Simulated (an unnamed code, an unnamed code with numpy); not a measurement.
# Band extrema and thermoelectric coefficients of BAs, part 2 of 2

Wanted: the gap, valleys, effective masses and constant-relaxation-time transport of BAs.

unnamed code; DFT LDA, scalar-relativistic, plane waves, PAW.

So far, gap on the ground-state mesh (eV): step 2 (a first look on a coarse mesh) 1.23; step 3 (k-mesh 10×10×10, smearing width 0.02 eV) 1.13.

## (6) Locating the extrema

File input.yaml:

```yaml
crystal:
  lattice:
    - [0.0, 2.3885, 2.3885]
    - [2.3885, 0.0, 2.3885]
    - [2.3885, 2.3885, 0.0]
  atoms:
    - { symbol: B, position: [0.0, 0.0, 0.0] }
    - { symbol: As, position: [0.75, 0.75, 0.75] }
kpoints:
  mp_grid: { grid: [10, 10, 10] }
hamiltonian:
  xc: lda
scf:
  occupations: { method: gaussian, width: 0.01 }
  n_extra_bands: 8
output:
  eigenvalues: true
  eigenstates:
    kpoints:
      - [0.0, 0.399927012, 0.399927012]
      - [0.0, 0.407945766, 0.407945766]
      - [0.008018754, 0.399927012, 0.407945766]
      - [0.008018754, 0.407945766, 0.399927012]
      - [0.005670115, 0.405597128, 0.411267243]
      - [-0.005670115, 0.405597128, 0.399927012]
      - [0.005670115, 0.411267243, 0.405597128]
      - [-0.005670115, 0.399927012, 0.405597128]
      - [0.01134023, 0.405597128, 0.405597128]
      - [0.0, 0.394256897, 0.405597128]
      - [0.0, 0.391908259, 0.391908259]
      - [-0.008018754, 0.399927012, 0.391908259]
      - [-0.008018754, 0.391908259, 0.399927012]
      - [-0.005670115, 0.394256897, 0.388586782]
      - [0.005670115, 0.394256897, 0.399927012]
      - [-0.005670115, 0.388586782, 0.394256897]
      - [0.005670115, 0.399927012, 0.394256897]
      - [-0.01134023, 0.394256897, 0.394256897]
      - [0.0, 0.405597128, 0.394256897]
checkpoint:
  read: start.run
  write: ck
  compress: false
  write_wavefunctions: false
  write_every: 100000
```

Run with:

```sh
> dft run input.yaml --threads 8 --pin off --max-ram 16384MiB --backend cpu --events-out ev --progress --plain --runs-dir out
```

Numbers of over 12 decimals in the logs are rounded to 6 here.

What it wrote:

```text
[...]
Crystal: 2 atoms, lattice volume = 27.252 Å³
Basis set: ecut = 420 eV, 531 PW (Γ)
Bands: 17, of which v1, the nominal top of the filled ones, is band 9 counted from 1 (8 counted from 0)
Symmetry: 24 space group operations
[...]
k-points: 47 of 1000 (time reversal used)
[...]
--- Band table (eV; the first three rows and the last of 47) ---
  k-point 0: bands = [... 5 lower, -4.5508, 10.8406, 10.8406, 10.8406, 14.0938, 14.0938, 14.0938, 15.4874, ... 4 higher]
  k-point 1: bands = [... 5 lower, -4.3873, 9.4512, 10.5398, 10.5398, 14.2244, 14.4895, 14.4895, 16.3644, ... 4 higher]
  k-point 2: bands = [... 5 lower, -3.9050, 7.0942, 9.9673, 9.9673, 14.0121, 15.2045, 15.2045, 17.9550, ... 4 higher]
  k-point 46: bands = [... 5 lower, -0.2925, 2.8551, 5.4768, 5.7304, 15.3352, 15.6152, 18.6440, 18.6775, ... 4 higher]
[key lines of the parts left out:]
SCF converged after 2 iterations
Free energy (F): -4923.519197 eV
Fermi energy:    11.405250 eV
```

It took 0.83 s on 8 threads of Intel Xeon at 2.70GHz, shared host; peak memory 0.35 GiB.

## (7) Curvature at the band edges

Central differences along 13 directions give the curvature at each extremum. Two step lengths are used, which the caption names.

input.yaml, the sections that differ from step 6:

```yaml
output:
  eigenvalues: true
  eigenstates:
    kpoints:
      - [0.0, 0.400289041, 0.400289041]
      - [0.0, 0.403330174, 0.403330174]
      - [0.003041133, 0.400289041, 0.403330174]
      - [0.003041133, 0.403330174, 0.400289041]
      - [0.002150406, 0.402439447, 0.404589852]
      - [-0.002150406, 0.402439447, 0.400289041]
      - [0.002150406, 0.404589852, 0.402439447]
      - [-0.002150406, 0.400289041, 0.402439447]
      [... 98 more points cut here ...]
# crystal, kpoints, hamiltonian, scf, checkpoint: as in step 6
```

What it wrote:

```text
[...]
Crystal: 2 atoms, lattice volume = 27.252 Å³
Basis set: ecut = 420 eV, 531 PW (Γ)
Bands: 17, of which v1, the nominal top of the filled ones, is band 9 counted from 1 (8 counted from 0)
Symmetry: 24 space group operations
[...]
k-points: 47 of 1000 (time reversal used)
[...]
SCF iter   2: F=-4923.519197 eV  HF=-4923.519197 eV  |F-HF|=1.29e-10  |Δ(HF+E_count)|=   2.05e-8  Δρ=2.43e-6  dr2=6.02e-10  ethr=1.17e-11  ⟨swp⟩=3.6  Hψ=2179  notcnv=0
SCF 1 converged in 2 iterations: F = -4923.519197 eV  dr2 = 6.02e-10
[...]
SCF converged after 2 iterations
Free energy (F): -4923.519197 eV
[...]
Internal energy: -4923.519197 eV  (E = F + TS)
E sigma→0 (E₀):  -4923.519197 eV
Fermi energy:    11.405250 eV
[...]
--- Band table (eV; the first three rows and the last of 47) ---
  k-point 0: bands = [... 5 lower, -4.5508, 10.8406, 10.8406, 10.8406, 14.0938, 14.0938, 14.0938, 15.4874, ... 4 higher]
  k-point 1: bands = [... 5 lower, -4.3873, 9.4512, 10.5398, 10.5398, 14.2244, 14.4895, 14.4895, 16.3644, ... 4 higher]
  k-point 2: bands = [... 5 lower, -3.9050, 7.0942, 9.9673, 9.9673, 14.0121, 15.2045, 15.2045, 17.9550, ... 4 higher]
  k-point 46: bands = [... 5 lower, -0.2925, 2.8551, 5.4768, 5.7304, 15.3352, 15.6152, 18.6440, 18.6775, ... 4 higher]
```

The job ended after 1 s (8 threads; peak memory 0.36 GiB).

Numbers from this step:

* gap: 1.129 eV
* least direct gap at the extrema: 3.253 eV

Principal masses from central differences at 0.008 and 0.03 1/Å; none where several bands meet, where no mass tensor could be fitted or where the gap at the point is too small for a parabola. Band extrema:

```tsv
band	point	k1	k2	k3	valleys in the zone	degeneracy	E - E_VBM (eV)	direct gap there (eV)	m1 (m_e)	m2 (m_e)	m3 (m_e)	DOS mass of one valley (m_e)	conductivity mass (m_e)	non-parabolicity (1/eV)
conduction	Γ-X 0.80	0	0.4003	0.4003	6	1	1.129	4.974	0.214	0.214	1.11	0.371	0.293	-
valence	Γ	0	0	0	1	3	0	3.253	-	-	-	-	-	-
```

Cartesian directions of the cell. Directional masses, by row:

```tsv
band	point	branch from the edge	offset from the edge (eV)	m along 100 (m_e)	m along 010 (m_e)	m along 001 (m_e)	m along 110 (m_e)	m along 101 (m_e)	m along 011 (m_e)	m along 111 (m_e)
conduction	Γ-X 0.80	1	0	1.11	0.214	0.214	0.359	0.359	0.214	0.293
valence	Γ	1	0	0.233	0.233	0.233	1.9	1.9	1.9	0.562
valence	Γ	2	0	0.233	0.233	0.233	0.233	0.233	0.233	0.562
valence	Γ	3	0	0.225	0.225	0.225	0.122	0.122	0.122	0.106
```

The band alignment (eV, zero at the valence-band maximum):

```tsv
	energy (eV)
conduction Γ-X 0.80	1.13
valence Γ	0.00
valence Γ	0.00
valence Γ	0.00
```

The refined gap is 1.129 eV, within a few meV of the value on the ground-state mesh. The valence top is threefold here, which spin–orbit coupling would split.

## (8) Boltzmann transport at constant relaxation time

Boltzmann transport with one relaxation time: doping only moves the chemical potential, and τ drops out of the Seebeck and Hall coefficients.

This step: DFT LDA, scalar-relativistic, plane waves, PAW (unnamed code with numpy post-processing).

Numbers from this step:

| Item | Value |
| --- | --- |
| hole density-of-states mass at 300 K | 0.763 m_e, all valleys |
| electron density-of-states mass at 300 K | 1.21 m_e, all valleys; rough where light |
| gap used | 1.129 eV |

Rigid bands, constant relaxation time; rows that the mesh does not resolve are left out; x, y and z agree. Transport, by row, the first 40 of 47 rows:

```tsv
T (K)	doping (cm^-3, + holes)	mu - E_VBM (eV)	S x (uV/K)	sigma/tau x (1/(Ω m s))	kappa_e/tau x (W/(m K s))	S² sigma/tau x (W/(m K² s))	R_H, B along z (cm³/C)	Lorenz number (1e-8 V²/K²)	conductivity mass (m_e)	minority/majority carriers	mean S with tau ~ 1/DOS (uV/K)
300	-1.00e21	1.395	-40.5	7.47e19	5.40e14	1.23e11	-0.00455	2.41	0.377	6.30e-26	-15.4
300	-3.00e20	1.254	-80.8	2.55e19	1.68e14	1.66e11	-0.0175	2.2	0.331	4.80e-23	-48.9
300	-1.00e20	1.183	-142.8	8.92e18	5.49e13	1.82e11	-0.0538	2.05	0.316	2.20e-21	-99.3
300	-3.00e19	1.135	-229.8	2.74e18	1.61e13	1.44e11	-0.182	1.96	0.309	4.80e-20	-178.2
300	-1.00e19	1.101	-318.8	9.19e17	5.28e12	9.34e10	-0.548	1.92	0.307	5.30e-19	-264.2
300	-3.00e18	1.068	-420.5	2.76e17	1.58e12	4.89e10	-1.83	1.9	0.306	6.40e-18	-364.6
300	-1.00e18	1.039	-514.5	9.22e16	5.25e11	2.44e10	-5.49	1.9	0.306	5.90e-17	-458.3
300	-1.00e17	0.9793	-712.7	9.22e15	5.24e10	4.68e9	-54.9	1.9	0.306	5.90e-15	-656.3
300	1.00e17	0.1323	675.3	9.24e15	6.71e10	4.21e9	64.4	2.42	0.305	5.90e-15	598.2
300	1.00e18	0.0722	477.5	9.26e16	6.74e11	2.11e10	6.42	2.43	0.304	5.80e-17	399.8
300	3.00e18	0.0426	384.1	2.80e17	2.04e12	4.12e10	2.13	2.44	0.302	6.10e-18	305.5
300	1.00e19	0.0074	285.2	9.48e17	7.01e12	7.71e10	0.625	2.47	0.297	4.70e-19	203.1
300	1.00e20	-0.0866	140	9.89e18	6.56e13	1.94e11	0.0549	2.21	0.285	1.20e-21	63.6
300	3.00e20	-0.1579	77	2.88e19	1.81e14	1.71e11	0.0168	2.09	0.294	2.60e-23	61.2
300	1.00e21	-0.3325	28.9	8.55e19	6.13e14	7.13e10	0.00471	2.39	0.33	9.20e-27	15.7
600	-1.00e21	1.383	-83	7.38e19	1.03e15	5.08e11	-0.00445	2.33	0.382	1.40e-13	-41.1
600	-3.00e20	1.234	-144.9	2.44e19	3.04e14	5.13e11	-0.0169	2.07	0.346	8.30e-12	-96.4
600	-1.00e20	1.147	-223.8	8.46e18	9.91e13	4.24e11	-0.0522	1.95	0.333	1.30e-10	-169.9
600	-3.00e19	1.073	-321.1	2.58e18	2.94e13	2.66e11	-0.176	1.9	0.328	1.90e-9	-264.2
600	-1.00e19	1.012	-413.8	8.62e17	9.76e12	1.48e11	-0.529	1.89	0.327	1.80e-8	-355.9
600	-3.00e18	0.949	-516.9	2.59e17	2.92e12	6.92e10	-1.77	1.88	0.326	2.00e-7	-458.5
600	-1.00e18	0.8918	-611.3	8.64e16	9.75e11	3.23e10	-5.3	1.88	0.326	1.90e-6	-552.9
600	-1.00e17	0.7726	-809.2	8.64e15	1.03e11	5.66e9	-52.9	1.99	0.326	1.90e-4	-750.4
600	1.00e17	0.3284	791.7	9.55e15	1.17e11	5.99e9	55.4	2.04	0.295	1.90e-4	705.3
600	1.00e18	0.2091	593.9	9.55e16	1.12e12	3.37e10	5.54	1.95	0.295	1.80e-6	507.4
600	3.00e18	0.1518	499.6	2.87e17	3.34e12	7.15e10	1.84	1.94	0.295	2.00e-7	413.5
600	1.00e19	0.0877	397.1	9.56e17	1.11e13	1.51e11	0.55	1.93	0.295	1.80e-8	312.3
600	3.00e19	0.0261	305.8	2.87e18	3.29e13	2.69e11	0.181	1.91	0.294	1.80e-9	225.1
600	1.00e20	-0.051	211	9.54e18	1.06e14	4.25e11	0.0525	1.85	0.295	1.20e-10	146.6
600	3.00e20	-0.1439	129.8	2.79e19	3.17e14	4.70e11	0.0167	1.89	0.303	6.70e-12	97.1
600	1.00e21	-0.3261	59.3	8.44e19	1.14e15	2.97e11	0.00479	2.24	0.334	5.90e-14	35.4
900	-1.00e21	1.364	-120.7	7.29e19	1.47e15	1.06e12	-0.00433	2.24	0.387	2.80e-9	-70
900	-3.00e20	1.2	-195.3	2.34e19	4.37e14	8.94e11	-0.0161	2.07	0.361	7.80e-8	-137.4
900	-1.00e20	1.091	-279.8	8.03e18	1.44e14	6.29e11	-0.0498	1.99	0.351	9.50e-7	-219.1
900	-3.00e19	0.9886	-379.7	2.43e18	4.30e13	3.51e11	-0.168	1.96	0.347	1.20e-5	-317.7
900	-1.00e19	0.9008	-473	8.14e17	1.46e13	1.82e11	-0.505	1.99	0.346	1.10e-4	-410.5
900	-3.00e18	0.8066	-574.1	2.45e17	5.19e12	8.08e10	-1.68	2.35	0.345	0.0012	-510.7
900	-1.00e18	0.7219	-649.3	8.34e16	4.10e12	3.52e10	-4.81	5.47	0.342	0.011	-579.7
900	-1.00e17	0.5821	-291.1	1.98e16	1.15e13	1.68e9	-6.62	64.5	-	0.4	-135.4
900	1.00e17	0.5111	357.5	2.09e16	1.09e13	2.68e9	12	57.8	-	0.4	425.6
```

Mean of the diagonal. The Seebeck coefficient by p-type doping:

```tsv
p-type doping (cm^-3)	300 K (μV/K)	600 K (μV/K)	900 K (μV/K)
1.0e17	675	792	358
1.0e18	478	594	630
3.0e18	384	500	551
1.0e19	285	397	449
3.0e19	-	306	356
1.0e20	140	211	256
3.0e20	77	130	168
1.0e21	28.9	59.3	88
```

Table of density of states by energy, zero at the valence-band maximum; read off at these points:

```tsv
energy (eV)	density of states (states/eV/cell)
-1.50	0.541
-1.46	0.566
-1.40	0.485
-1.30	0.387
-1.20	0.399
-1.10	0.351
-1.00	0.329
-0.90	0.275
-0.80	0.263
-0.70	0.203
-0.60	0.178
-0.50	0.17
-0.40	0.149
-0.30	0.105
-0.20	0.112
-0.10	0.076
0.00	0.005
0.10	0
0.20	0
0.30	0
0.40	0
0.50	0
0.60	0
0.70	0
0.80	0
0.90	0
1.00	0
1.10	0
1.20	0.0640
1.30	0.125
1.40	0.201
1.50	0.289
1.60	0.276
1.70	0.288
1.80	0.387
1.90	0.442
2.00	0.464
2.10	0.465
2.20	0.503
2.30	0.577
2.36	0.604
2.40	0.604
2.42	0.63
2.50	0.613
2.52	0.702
2.60	0.708
```

The hot, lightly doped rows show conduction by both carriers. Its onset is set by the gap, which a semilocal level does not get right.

Settings: bands on 18×18×18 points, 1247 star functions (5 a point), sums on 108×108×108; no shift of the gap.

The thermal density-of-states mass of electrons, 1.2 mₑ, agrees with 1.2 mₑ from the curvature and the valley count.

## (9) What came out

```
gap                                                      : 1.129 eV, indirect
valence-band maximum                                     : Γ
conduction-band minimum                                  : Γ–X at 0.80
electron masses (mₑ)                                     : 0.214, 0.214, 1.11
electron valleys                                         : 6
hole masses along [100], from the top branch down (mₑ)   : 0.233, 0.233, 0.225
hole masses along [111], from the top branch down (mₑ)   : 0.562, 0.562, 0.106
Seebeck coefficient at 300 K, n-type 1e19 cm⁻³ (x, y, z) : -319, -319, -319 µV/K
Seebeck coefficient at 300 K, p-type 1e19 cm⁻³ (x, y, z) : 285, 285, 285 µV/K
```

**Reading.** BAs has an indirect gap of 1.13 eV at this level, from Γ to Γ–X at 0.80, with conductivity masses of 0.29 mₑ (from the curvature) for electrons and 0.30 mₑ (thermal average) for holes. The conduction valley is strongly anisotropic: its heaviest mass is 5.2 times its lightest. The valence top is 3-fold degenerate, so holes have several branches whose masses depend on direction. Spin–orbit coupling, left out here, would split a branch off, which lowers the hole density of states and the p-type Seebeck coefficient. At 1e20 cm⁻³ and 300 K the power factor over τ is about equal for electrons and holes. At low doping and high temperature, carriers excited across this gap cut the Seebeck coefficient and raise the Lorenz number. Between 1e17 and 1e18 cm⁻³ the Seebeck coefficient of holes falls by 198 µV/K, the (k/e) ln 10 = 198 µV/K a decade of a non-degenerate gas. At 300 K and 1e18 cm⁻³ the holes give a Lorenz number of 2.43e-8 V²/K², against 1.86e-8 for one parabolic band: non-parabolic or further bands raise it, and so does an edge that the interpolation resolves poorly, so the value is rough. Semilocal functionals usually give gaps that are too small, and light masses that are too light along with them. Spin–orbit coupling is left out, which can shift and split bands of the heavier elements. The cell is held at the given size, where this functional leaves a pressure of -3.9 GPa; gaps, masses and elastic constants belong to that cell.

Calculation against experiment:

| quantity | measured | LDA |
| --- | --- | --- |
| band gap (least gap) (eV) | 1.82 | 1.13 (-0.69 eV) |

Measured values from arxiv:1911.11281 (2019).

**Verdict.** The band gap is off by -0.69 eV: a clear miss. Local and semilocal functionals usually give gaps below the measured ones. An optical gap can lie under the band gap by the exciton's binding. Zero-point and thermal motion shift the measured gap.

[Launcher and loader lines and one remark on files are left out of these logs.]

[Logs are printed without paths, hosts, clocks, repeated set-up lines and the standing remarks that a program may print on its own settings, such as how far it seeks lower states.]

[Hosts, paths, dates, database ids (printed as entryN), source tags and the programs' standing remarks are cut or masked in the printed files.]
